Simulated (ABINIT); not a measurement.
# How the form of the self-energy moves the gap of CsI (Pm-3m), part 2 of 2

Aim: compare treatments of exchange, screening and correlation for the gap of CsI (Pm-3m).

ABINIT 10.8.3; PBE and many-body steps on it, plane waves. Known limits of the many-body steps: not at the basis limit; no spin-orbit coupling.

So far. Step 3 (Screening, 4×4×4 mesh, 292 bands, screening to 190.5 eV): Local fields lower ε∞ by 18 %. Step 4 (G0W0, Godby-Needs plasmon pole): The gap on the mesh goes from 3.88 eV to 5.69 eV, a correction of +1.81 eV.

## (5) G0W0, Hybertsen-Louie plasmon pole

Level of this step: G0W0 on PBE, plane waves, norm-conserving pseudopotentials (ABINIT).

Contents of run.abi:

```
acell 3*1.0 Angstrom
rprim 
  4.566700000000 0.000000000000 0.000000000000
  0.000000000000 4.566700000000 0.000000000000
  0.000000000000 0.000000000000 4.566700000000
ntypat 2
znucl 55 53
natom 2
typat 1 2
xred 
  0.000000000000 0.000000000000 0.000000000000
  0.500000000000 0.500000000000 0.500000000000
pp_dirpath "pseudos"
pseudos "Cs.upf, I.upf"
ecut 31
ngkpt 4 4 4
nshiftk 1
shiftk 0 0 0
kptopt 1
chksymbreak 0
istwfk *1
occopt 1
irdwfk 1
optdriver 4
nband 292
gwcalctyp 0
ecutsigx 31
symsigma 1
nkptgw 2
kptgw 
  0.5000000000 0.5000000000 0.0000000000
  0.0000000000 0.0000000000 0.0000000000
bdgw 
  6 10
  6 11
ecuteps 7
irdscr 1
ppmodel 2
indata_prefix "in"
outdata_prefix "out"
tmpdata_prefix "tmp"
```

Command:

```bash
OMP_NUM_THREADS=1 mpirun -n 8 abinit run.abi > log
```

Log:

```text
.Version 10.8.3 of ABINIT. v10.8.2 released Aug 2026.

 Symmetries : space group Pm -3 m (#221); Bravais cP (primitive cubic)
[... echo of the input left out ...]
== DATASET  1 ==================================================================
-   mpi_nproc: 8, omp_nthreads: 1 (-1 if OMP is not activated)

--- !DatasetInfo
iteration_state: {dtset: 1, }
dimensions: {natom: 2, nkpt: 10, mband: 292, nsppol: 1, nspinor: 1, nspden: 1, mpw: 5400, }
cutoff_energies: {ecut:  31.0, pawecutdg:  -1.0, }
electrons: {nelect:   1.60000000E+01, charge:   0.00000000E+00, occopt:   1.00000000E+00, tsmear:   1.00000000E-02, }

 SIGMA: Calculation of the GW corrections

 Based on a program developped by R.W. Godby, V. Olevano, G. Onida, and L. Reining.
 Incorporated in ABINIT by V. Olevano, G.-M. Rignanese, and M. Torrent.
.Using double precision arithmetic ; gwpc =  8

[... cell and pseudopotentials left out ...]
--------------------------------------------------------------------------------

 ==== K-mesh for the wavefunctions ====
 Number of points in the irreducible wedge :    10
[... list of points left out ...]
 Together with 48 symmetry operations and time-reversal symmetry
 yields    64 points in the full Brillouin Zone.

 ==== Q-mesh for screening function ====
 Number of points in the irreducible wedge :    10
[... list of points left out ...]
 Together with 48 symmetry operations and time-reversal symmetry
 yields    64 points in the full Brillouin Zone.

 vcoul_init : cutoff-mode = AUXILIARY_FUNCTION
 q-points for optical limit:   1
     1)      0.000010    0.000020    0.000030
 setmesh: FFT mesh size selected  =    45x   45x   45
          total number of points  =        91125

 Number of electrons calculated from density =   16.0000; Expected =   16.0000
[...]
number of omega for Sigma on real axis              0
 max omega for Sigma on real axis  [eV]           0.00
 zcut for avoiding poles [eV]                     0.10

 EPSILON^-1 parameters (SCR file):
 dimension of the eps^-1 matrix on file            587
 dimension of the eps^-1 matrix used               587
 number of plane-waves for wavefunctions          5257
 number of bands                                   292
 number of q-points in IBZ                          10
 number of frequencies                               2
 number of real frequencies                          1
 number of imag frequencies                          1

 matrix elements of self-energy operator (all in [eV])

 Perturbative Calculation

--- !SelfEnergy_ee
iteration_state: {dtset: 1, }
kpoint     : [   0.500,    0.500,    0.000, ]
spin       : 1
KS_gap     :    4.255
QP_gap     :    6.215
Delta_QP_KS:    1.960
data: !SigmaeeData |
     Band     E0 <VxcDFT>   SigX SigC(E0)      Z dSigC/dE  Sig(E)    E-E0       E
        6   0.521 -10.693 -14.016   1.131   0.833  -0.200 -12.519  -1.826  -1.305
        7   0.521 -10.693 -14.016   1.131   0.833  -0.200 -12.519  -1.826  -1.305
        8   1.377 -11.175 -14.175   0.962   0.834  -0.199 -12.875  -1.700  -0.324
[...]
--- !SelfEnergy_ee
iteration_state: {dtset: 1, }
kpoint     : [   0.000,    0.000,    0.000, ]
spin       : 1
KS_gap     :    3.968
QP_gap     :    5.920
Delta_QP_KS:    1.951
data: !SigmaeeData |
     Band     E0 <VxcDFT>   SigX SigC(E0)      Z dSigC/dE  Sig(E)    E-E0       E
[...]
10   5.570  -6.929  -3.251  -3.327   0.856  -0.169  -6.629   0.300   5.870
       11   5.570  -6.929  -3.251  -3.327   0.856  -0.169  -6.629   0.300   5.870

== END DATASET(S) ==============================================================
================================================================================

 -outvars: echo values of variables after computation  --------
           etotal      0.0000000000E+00
            nband         292
             nkpt          10
          spgroup         221
 [... the other variables as echoed above ...]

 Calculation completed.
```

Run time: 2.6 min. Hardware: 8 MPI ranks of AMD EPYC 7R43, shared host; peak memory 4 GiB; 21 min of CPU time.

Numbers from this step:

* G0W0 gap on the points computed: 5.823 eV
* starting gap on the mesh: 3.883 eV
* k of the valence top: 0.5, 0.5, 0
* k of the conduction bottom: 0, 0, 0
* Z at the valence top: 0.834
* Z at the conduction bottom: 0.858
* least direct G0W0 gap on the computed points: 5.92 eV

Against G0W0 in ABINIT (4×4×4 mesh, 292 bands, screening to 190.5 eV, Godby-Needs plasmon pole), the gap moves by +0.131 eV.

## (6) G0W0, von der Linden-Horsch plasmon pole

run.abi: that of step 5 with these lines changed.

```diff
@@ -37,3 +37,3 @@
 irdscr 1
-ppmodel 2
+ppmodel 3
 indata_prefix "in"
```

Log:

```text
.Version 10.8.3 of ABINIT. v10.8.2 released Aug 2026.

 Symmetries : space group Pm -3 m (#221); Bravais cP (primitive cubic)
[... echo of the input left out ...]
== DATASET  1 ==================================================================
-   mpi_nproc: 8, omp_nthreads: 1 (-1 if OMP is not activated)

--- !DatasetInfo
iteration_state: {dtset: 1, }
dimensions: {natom: 2, nkpt: 10, mband: 292, nsppol: 1, nspinor: 1, nspden: 1, mpw: 5400, }
cutoff_energies: {ecut:  31.0, pawecutdg:  -1.0, }
[...]
Band     E0 <VxcDFT>   SigX SigC(E0)      Z dSigC/dE  Sig(E)    E-E0       E
[...]
10   5.570  -6.929  -3.251  -3.441   0.873  -0.145  -6.722   0.207   5.777
       11   5.570  -6.929  -3.251  -3.441   0.873  -0.145  -6.722   0.207   5.777

== END DATASET(S) ==============================================================
================================================================================

 -outvars: echo values of variables after computation  --------
           etotal      0.0000000000E+00
            nband         292
             nkpt          10
          spgroup         221
 [... the other variables as echoed above ...]

 Calculation completed.
```

Elapsed: 72 s, on 8 MPI ranks; peak memory 3.6 GiB; 9.6 min of CPU time.

Numbers from this step:

```
G0W0 gap on the points computed              : 5.793 eV
starting gap on the mesh                     : 3.883 eV
k of the valence top                         : 0.5, 0.5, 0
k of the conduction bottom                   : 0, 0, 0
least direct G0W0 gap on the computed points : 5.893 eV
```

Against G0W0 in ABINIT (4×4×4 mesh, 292 bands, screening to 190.5 eV, Godby-Needs plasmon pole), the gap moves by +0.101 eV.

## (7) G0W0, Engel-Farid plasmon pole

run.abi: that of step 6 with these lines changed.

```diff
@@ -37,3 +37,3 @@
 irdscr 1
-ppmodel 3
+ppmodel 4
 indata_prefix "in"
```

Log:

```text
.Version 10.8.3 of ABINIT. v10.8.2 released Aug 2026.

 Symmetries : space group Pm -3 m (#221); Bravais cP (primitive cubic)
[... echo of the input left out ...]
== DATASET  1 ==================================================================
-   mpi_nproc: 8, omp_nthreads: 1 (-1 if OMP is not activated)

--- !DatasetInfo
iteration_state: {dtset: 1, }
dimensions: {natom: 2, nkpt: 10, mband: 292, nsppol: 1, nspinor: 1, nspden: 1, mpw: 5400, }
cutoff_energies: {ecut:  31.0, pawecutdg:  -1.0, }
[...]
Band     E0 <VxcDFT>   SigX SigC(E0)      Z dSigC/dE  Sig(E)    E-E0       E
[...]
10   5.570  -6.929  -3.251  -3.236   0.843  -0.186  -6.557   0.372   5.943
       11   5.570  -6.929  -3.251  -3.236   0.843  -0.186  -6.557   0.372   5.943

== END DATASET(S) ==============================================================
================================================================================

 -outvars: echo values of variables after computation  --------
           etotal      0.0000000000E+00
            nband         292
             nkpt          10
          spgroup         221
 [... the other variables as echoed above ...]

 Calculation completed.
```

Run time: 62 s. Hardware: 8 MPI ranks; peak memory 3.6 GiB.

This step gave:

```yaml
g0w0_gap_on_the_points_computed: 5.753 eV
starting_gap_on_the_mesh: 3.883 eV
k_of_the_valence_top: 0.5, 0.5, 0
k_of_the_conduction_bottom: 0, 0, 0
least_direct_g0w0_gap_on_the_computed_points: 5.853 eV
```

Against G0W0 in ABINIT (4×4×4 mesh, 292 bands, screening to 190.5 eV, Godby-Needs plasmon pole), the gap moves by +0.061 eV.

## (8) The runs together

Times are wall times on 8 MPI ranks of AMD EPYC 7R43, shared host, good to a factor of about two. A run's time includes the screening step that it read.

```
                                     run   mesh  bands  screening cutoff (eV)  DFT gap (eV)  gap on the mesh (eV)  direct (eV)  ε∞ used     time
          G0W0, Godby-Needs plasmon pole  4×4×4    292                  190.5         3.883                 5.692        5.790     3.12    4 min
      G0W0, Hybertsen-Louie plasmon pole  4×4×4    292                  190.5         3.883                 5.823        5.920     3.12  4.2 min
G0W0, von der Linden-Horsch plasmon pole  4×4×4    292                  190.5         3.883                 5.793        5.893     3.12  2.8 min
          G0W0, Engel-Farid plasmon pole  4×4×4    292                  190.5         3.883                 5.753        5.853     3.12  2.7 min
```

## (9) Results

```
G0W0, Godby-Needs plasmon pole           : 5.692 eV
G0W0, Hybertsen-Louie plasmon pole       : 5.823 eV
G0W0, von der Linden-Horsch plasmon pole : 5.793 eV
G0W0, Engel-Farid plasmon pole           : 5.753 eV
known limits                             : not at the basis limit; no spin-orbit coupling
```

What this shows: G0W0, Hybertsen-Louie plasmon pole: +0.131 eV against G0W0, Godby-Needs plasmon pole. G0W0, von der Linden-Horsch plasmon pole: +0.101 eV against G0W0, Godby-Needs plasmon pole. G0W0, Engel-Farid plasmon pole: +0.061 eV against G0W0, Godby-Needs plasmon pole. Bands and cutoff are finite, so the gap is not at the basis limit. The miss can reach some tenths of an eV and take either sign; the mesh is an error of its own. In the G0W0 runs levels were corrected at 2 k points alone, so a gap called «on the mesh» is the least over those, and an edge elsewhere would be missed. The many-body steps are scalar-relativistic: spin-orbit coupling is not in them.

[Paths, hosts, dates, memory and timing lines, banners, echoed tables and standing remarks are left out of the program output.]

[Logs are printed without paths, hosts, clocks, repeated set-up lines and the standing remarks that a program may print on its own settings, such as how far it seeks lower states.]

[Runs of the session that timed out or met a known fault of the program may be left out.]

[Hosts, paths, dates, database ids (printed as entryN), source tags and the programs' standing remarks are cut or masked in the printed files.]

[G0W0 gaps are taken among the corrected bands and points alone; a level outside them can change the order at an edge.]

[Where the unnamed code stands beside ABINIT at settings called matched, ABINIT's density can come from a denser mesh and the files from another edition; pairs whose starting gaps differed by over 0.03 eV were left out, so agreement reads better than it is.]
